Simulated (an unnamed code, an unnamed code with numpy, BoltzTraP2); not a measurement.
# AlGaP2: band edges, effective masses and transport, part 2 of 3

Wanted: the gap, valleys, effective masses and constant-relaxation-time transport of AlGaP2.

unnamed code; DFT PBEsol, scalar-relativistic, plane waves, PAW.

So far, gap on the ground-state mesh (eV): step 2 (a first look on a coarse mesh) 1.49; step 3 (relaxing cell and atoms, k-mesh 8×8×6, smearing width 0.02 eV) 1.48; step 8 (k-mesh 8×8×6, smearing width 0.01 eV, other band count) 1.48.

### 9. Transport from the interpolated bands

Boltzmann transport with one relaxation time: doping only moves the chemical potential, and τ drops out of the Seebeck and Hall coefficients.

This step: DFT PBEsol, scalar-relativistic, plane waves, PAW (unnamed code with numpy post-processing).

This step gave:

```yaml
hole_density_of_states_mass_at_300_k: 1.37 m_e, all valleys
electron_density_of_states_mass_at_300_k: 1.47 m_e, all valleys; rough where light
gap_used: 1.476 eV
```

Rigid bands, constant relaxation time; rows that the mesh does not resolve are left out; y agrees with x. Transport, by row, the first 40 of 48 rows:

```
T (K)  doping (cm^-3, + holes)  mu - E_VBM (eV)  S x (uV/K)  S z (uV/K)  sigma/tau x (1/(Ω m s))  sigma/tau z (1/(Ω m s))  kappa_e/tau x (W/(m K s))  kappa_e/tau z (W/(m K s))  S² sigma/tau x (W/(m K² s))  S² sigma/tau z (W/(m K² s))  R_H, B along z (cm³/C)  Lorenz number (1e-8 V²/K²)  conductivity mass (m_e)  minority/majority carriers  mean S with tau ~ 1/DOS (uV/K)
  300                 -1.00e21            1.747       -44.3       -44.9                  6.09e19                  5.82e19                    4.42e14                    4.23e14                      1.19e11                      1.17e11                -0.00486                        2.42                     0.47                    1.80e-31                           -22.6
  300                 -3.00e20            1.595         -85       -75.3                  1.80e19                  1.81e19                    1.19e14                    1.25e14                      1.30e11                      1.02e11                 -0.0197                        2.24                     0.47                    2.10e-28                           -54.7
  300                 -1.00e20            1.522      -157.6      -133.6                  5.52e18                  6.62e18                    3.36e13                    3.95e13                      1.37e11                      1.18e11                 -0.0639                        2.01                    0.479                    1.10e-26                          -116.9
  300                 -3.00e19            1.473      -253.9        -224                  1.55e18                  2.10e18                    9.07e12                    1.12e13                      9.97e10                      1.05e11                  -0.218                        1.88                    0.488                    2.40e-25                            -207
  300                 -1.00e19             1.44      -346.4      -315.2                  5.04e17                  7.13e17                    2.92e12                    3.64e12                      6.04e10                      7.08e10                  -0.657                        1.84                    0.491                    2.60e-24                          -297.6
  300                 -3.00e18            1.407      -449.3      -417.8                  1.50e17                  2.15e17                    8.65e11                    1.08e12                      3.02e10                      3.76e10                   -2.19                        1.82                    0.492                    3.10e-23                          -399.8
  300                 -1.00e18            1.378      -543.8      -512.1                  4.98e16                  7.19e16                    2.87e11                    3.59e11                      1.47e10                      1.89e10                   -6.58                        1.82                    0.493                    2.80e-22                          -494.1
  300                 -1.00e17            1.319      -742.1      -710.4                  4.98e15                  7.20e15                    2.87e10                    3.59e10                       2.74e9                       3.63e9                   -65.8                        1.81                    0.493                    2.80e-20                          -692.3
  300                  1.00e17           0.1551       767.5       753.4                  5.15e15                  4.79e15                    3.34e10                    3.41e10                       3.03e9                       2.72e9                    32.8                        2.23                     0.56                    2.80e-20                           673.1
  300                  1.00e18           0.0954       569.4       555.4                  5.15e16                  4.79e16                    3.34e11                    3.41e11                      1.67e10                      1.48e10                    3.28                        2.23                     0.56                    2.80e-22                           475.2
  300                  3.00e18           0.0666       475.3       461.8                  1.55e17                  1.43e17                    1.00e12                    1.02e12                      3.49e10                      3.06e10                    1.09                        2.23                     0.56                    3.10e-23                           381.5
  300                  1.00e19           0.0342       373.5       361.5                  5.17e17                  4.75e17                    3.33e12                    3.38e12                      7.22e10                      6.20e10                    0.33                        2.22                     0.56                    2.60e-24                           281.4
  300                  3.00e19           0.0022       284.1       275.8                  1.56e18                  1.40e18                    9.90e12                    9.89e12                      1.26e11                      1.07e11                   0.112                        2.18                     0.56                    2.60e-25                           197.3
  300                  1.00e20          -0.0395       193.7       193.8                  5.29e18                  4.59e18                    3.20e13                    3.07e13                      1.99e11                      1.72e11                  0.0365                        2.08                    0.557                    1.50e-26                           128.1
  300                  3.00e20          -0.0925       116.8       124.2                  1.61e19                  1.41e19                    9.56e13                    8.82e13                      2.20e11                      2.17e11                  0.0138                        2.01                    0.547                    6.60e-28                            89.3
  300                  1.00e21          -0.2014        50.1        54.6                  5.06e19                  4.93e19                    3.50e14                    3.34e14                      1.27e11                      1.47e11                 0.00437                        2.29                    0.561                    2.90e-30                            32.8
  600                 -1.00e21            1.737       -86.4       -85.9                  6.11e19                  5.85e19                    8.58e14                    8.22e14                      4.57e11                      4.32e11                 -0.0048                        2.34                    0.468                    3.70e-16                           -48.4
  600                 -3.00e20            1.577      -151.5      -142.4                  1.80e19                  1.79e19                    2.31e14                    2.40e14                      4.12e11                      3.64e11                 -0.0186                        2.17                    0.471                    2.70e-14                          -104.6
  600                 -1.00e20            1.487      -235.1      -217.5                  5.80e18                  6.24e18                    6.99e13                    7.67e13                      3.20e11                      2.95e11                 -0.0589                        2.02                    0.474                    4.60e-13                            -184
  600                 -3.00e19            1.413      -335.5        -314                  1.70e18                  1.92e18                    2.00e13                    2.25e13                      1.92e11                      1.89e11                    -0.2                        1.96                    0.477                    6.50e-12                          -282.2
  600                 -1.00e19            1.352      -429.3      -406.7                  5.64e17                  6.43e17                    6.59e12                    7.43e12                      1.04e11                      1.06e11                  -0.604                        1.94                    0.477                    6.20e-11                          -375.3
  600                 -3.00e18            1.289      -532.8      -509.7                  1.69e17                  1.93e17                    1.97e12                    2.22e12                      4.79e10                      5.03e10                   -2.02                        1.93                    0.478                    7.10e-10                          -478.5
  600                 -1.00e18            1.232      -627.4      -604.2                  5.62e16                  6.45e16                    6.54e11                    7.40e11                      2.21e10                      2.36e10                   -6.06                        1.93                    0.478                     6.40e-9                            -573
  600                 -1.00e17            1.112      -825.8      -802.5                  5.62e15                  6.46e15                    6.54e10                    7.40e10                       3.83e9                       4.16e9                   -60.6                        1.93                    0.478                     6.50e-7                          -771.4
  600                  1.00e17           0.3755       861.8       866.2                  5.22e15                  4.74e15                    5.60e10                    5.44e10                       3.88e9                       3.56e9                    39.4                        1.83                    0.557                     6.50e-7                           798.8
  600                  1.00e18           0.2564       663.5       667.9                  5.22e16                  4.74e16                    5.59e11                    5.44e11                      2.30e10                      2.11e10                    3.94                        1.83                    0.557                     6.50e-9                           600.5
  600                  3.00e18           0.1994       568.9       573.3                  1.57e17                  1.42e17                    1.68e12                    1.63e12                      5.07e10                      4.68e10                    1.32                        1.83                    0.557                    7.10e-10                           506.2
  600                  1.00e19           0.1364       465.4       470.1                  5.22e17                  4.74e17                    5.60e12                    5.43e12                      1.13e11                      1.05e11                   0.395                        1.82                    0.557                    6.30e-11                           403.7
  600                  3.00e19           0.0776       371.6       376.8                  1.57e18                  1.42e18                    1.68e13                    1.62e13                      2.17e11                      2.02e11                   0.133                        1.82                    0.556                    6.80e-12                           312.4
  600                  1.00e20           0.0084       270.6       276.9                  5.23e18                  4.75e18                    5.64e13                    5.38e13                      3.83e11                      3.64e11                  0.0406                        1.83                    0.556                    5.30e-13                           219.1
  600                  3.00e20           -0.067       182.2       189.6                  1.56e19                  1.44e19                    1.74e14                    1.63e14                      5.18e11                      5.16e11                   0.014                        1.87                    0.557                    4.10e-14                           144.1
  600                  1.00e21          -0.1909        99.4         103                  4.97e19                  4.82e19                    6.38e14                    6.01e14                      4.91e11                      5.11e11                 0.00434                        2.12                    0.573                    1.10e-15                            69.5
  900                 -1.00e21            1.719      -123.7      -121.5                  6.13e19                  5.86e19                    1.25e15                    1.18e15                      9.37e11                      8.64e11                -0.00468                        2.26                    0.467                    6.80e-11                           -74.8
  900                 -3.00e20            1.546      -201.7      -194.3                  1.81e19                  1.78e19                    3.49e14                    3.51e14                      7.35e11                      6.73e11                 -0.0175                        2.16                     0.47                     2.10e-9                          -145.4
  900                 -1.00e20            1.434      -288.8      -276.7                  5.93e18                  6.06e18                    1.11e14                    1.15e14                      4.95e11                      4.64e11                 -0.0546                        2.09                    0.471                     2.70e-8                          -229.9
  900                 -3.00e19            1.331        -390      -375.8                  1.77e18                  1.84e18                    3.25e13                    3.43e13                      2.69e11                      2.60e11                  -0.185                        2.05                    0.472                     3.40e-7                          -330.1
  900                 -1.00e19            1.243        -484      -469.1                  5.87e17                  6.14e17                    1.08e13                    1.14e13                      1.37e11                      1.35e11                  -0.557                        2.05                    0.473                     3.20e-6                          -423.8
  900                 -3.00e18            1.149      -587.5      -572.4                  1.76e17                  1.85e17                    3.24e12                    3.44e12                      6.07e10                      6.05e10                   -1.86                        2.05                    0.473                     3.50e-5                          -527.2
  900                 -1.00e18            1.063      -681.5      -666.4                  5.86e16                  6.16e16                    1.14e12                    1.20e12                      2.72e10                      2.73e10                   -5.57                        2.16                    0.473                     3.20e-4                          -621.4
  900                 -1.00e17           0.8869      -824.4      -815.3                  6.20e15                  6.50e15                    7.21e11                    6.82e11                       4.21e9                       4.32e9                   -50.5                        12.5                    0.461                        0.03                          -787.4
```

Mean of the diagonal. Seebeck coefficient against p-type doping:

```
p-type doping (cm^-3)  300 K (μV/K)  600 K (μV/K)  900 K (μV/K)
               1.0e17           763           863           839
               1.0e18           565           665           715
               3.0e18           471           570           621
               1.0e19           370           467           518
               3.0e19           281           373           424
               1.0e20           194           273           321
               3.0e20           119           185           230
               1.0e21          51.6           101           140
```

Table of density of states by energy, zero at the valence-band maximum; read off at these points:

```
energy (eV)  density of states (states/eV/cell)
      -1.40                                2.77
      -1.20                                2.73
      -1.00                                2.85
      -0.80                                1.82
      -0.60                                1.33
      -0.40                               0.913
      -0.20                               0.603
       0.00                               0.028
       0.20                                   0
       0.40                                   0
       0.60                                   0
       0.80                                   0
       1.00                                   0
       1.20                                   0
       1.40                                   0
       1.60                               0.294
       1.80                               0.587
       2.00                               0.893
       2.20                                1.11
       2.40                                1.61
       2.60                                2.00
       2.80                                2.26
       2.92                                2.73
```

Settings: bands on 16×16×12 points, 1976 star functions (5 a point), sums on 90×90×63; no shift of the gap.

Measured cost of this study's runs, whether or not they are used above (unnamed code, PBEsol, AlGaP2, 4 atoms, cutoff 420 eV), all on 2 threads of Intel Xeon Platinum 8581C at 2.30GHz (Emerald Rapids), shared host:

| run | k-mesh | dense mesh | runs | wall time |
| --- | --- | --- | --- | --- |
| SCF | 6×6×4 | – | 1 | 1.6 s |
| cell relaxation | 8×8×6 | – | 3 | 5.5 to 14 s each |
| SCF | 8×8×6 | – | 1 | 2.5 s |
| SCF, dense-mesh levels and bands, from a saved state | 8×8×6 | 16×16×12 | 1 | 13 s |
| SCF and states at listed k-points, from a saved state | 8×8×6 | – | 3 | 3.8 to 9.9 s each |

(Part 2 of 3 ends here.)

[Launcher and loader lines and one remark on files are left out of these logs.]

[Logs are printed without paths, hosts, clocks, repeated set-up lines and the standing remarks that a program may print on its own settings, such as how far it seeks lower states.]

[Hosts, paths, dates, database ids (printed as entryN), source tags and the programs' standing remarks are cut or masked in the printed files.]
